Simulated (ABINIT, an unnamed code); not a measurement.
Two runs on SnF4 (I4/mmm).

The structure is tetragonal, space group I4/mmm (No. 139). Conventional cell: a = 4.050 Å, b = 4.050 Å, c = 7.930 Å, α = 90.00°, β = 90.00°, γ = 90.00°. Sn has 6 F at 1.88 to 2.03 Å nearest. F has 1 Sn at 1.88 Å nearest. Nearest to F lie 2 Sn at 2.03 Å. Farther neighbours and most contacts between anions are not listed.

```
Sn F
1.0
    -2.02500    2.02500    3.96500
     2.02500   -2.02500    3.96500
     2.02500    2.02500   -3.96500
Sn F
1 4
Direct
  0.00000 0.00000 0.00000
  0.23700 0.23700 0.00000
  0.76300 0.76300 0.00000
  0.50000 0.00000 0.50000
  0.00000 0.50000 0.50000
```

The cell and positions come from the Crystallography Open Database and are kept as given unless a step says otherwise.

The first (ABINIT, G0W0 on PBEsol, norm-conserving files, 4×4×4 mesh, 104 bands, screening to 141.5 eV, Godby-Needs plasmon pole) moved the gap on the mesh from 3.41 eV to 7.14 eV.

Q: What gap does the second give (ABINIT, G0W0 on PBEsol, norm-conserving files, 4×4×4 mesh, 104 bands, screening to 141.5 eV, Engel-Farid plasmon pole)?

7.14 eV, that is +0.004 eV from the first. These two treatments agree here; that need not hold for other pole counts or grids.

In the G0W0 run levels were corrected at 2 k points alone, so a gap called «on the mesh» is the least over those, and an edge elsewhere would be missed.

The many-body steps are scalar-relativistic: spin-orbit coupling is not in them.

Measured cost of this study's runs, whether or not they are used above (ABINIT, PBEsol, SnF4, 5 atoms, cutoff 38 Ha), all on 4 MPI ranks of Intel Xeon Platinum 8488C (Sapphire Rapids), shared host:

| run | k-mesh | bands | screening cutoff | frequencies | runs | wall time |
| --- | --- | --- | --- | --- | --- | --- |
| SCF | 8×8×8 | – | – | – | 1 | 2.2 min |
| states at fixed density | 4×4×4 | 227 | – | – | 1 | 4.3 min |
| screening | 4×4×4 | 104 | 5.2 Ha | plasmon pole | 1 | 5 min |
| G0W0 self-energy | 4×4×4 | 104 | 5.2 Ha | plasmon pole | 2 | 17 to 21 s each |

Each time is that of one step. Some steps read the files of earlier runs, which need not all be listed here.

[Paths, hosts, dates, memory and timing lines, banners, echoed tables and standing remarks are left out of the program output.]

[Logs are printed without paths, hosts, clocks, repeated set-up lines and the standing remarks that a program may print on its own settings, such as how far it seeks lower states.]

[Runs of the session that timed out or met a known fault of the program may be left out.]

[Hosts, paths, dates, database ids (printed as entryN), source tags and the programs' standing remarks are cut or masked in the printed files.]

[G0W0 gaps are taken among the corrected bands and points alone; a level outside them can change the order at an edge.]

[Where the unnamed code stands beside ABINIT at settings called matched, ABINIT's density can come from a denser mesh and the files from another edition; pairs whose starting gaps differed by over 0.03 eV were left out, so agreement reads better than it is.]
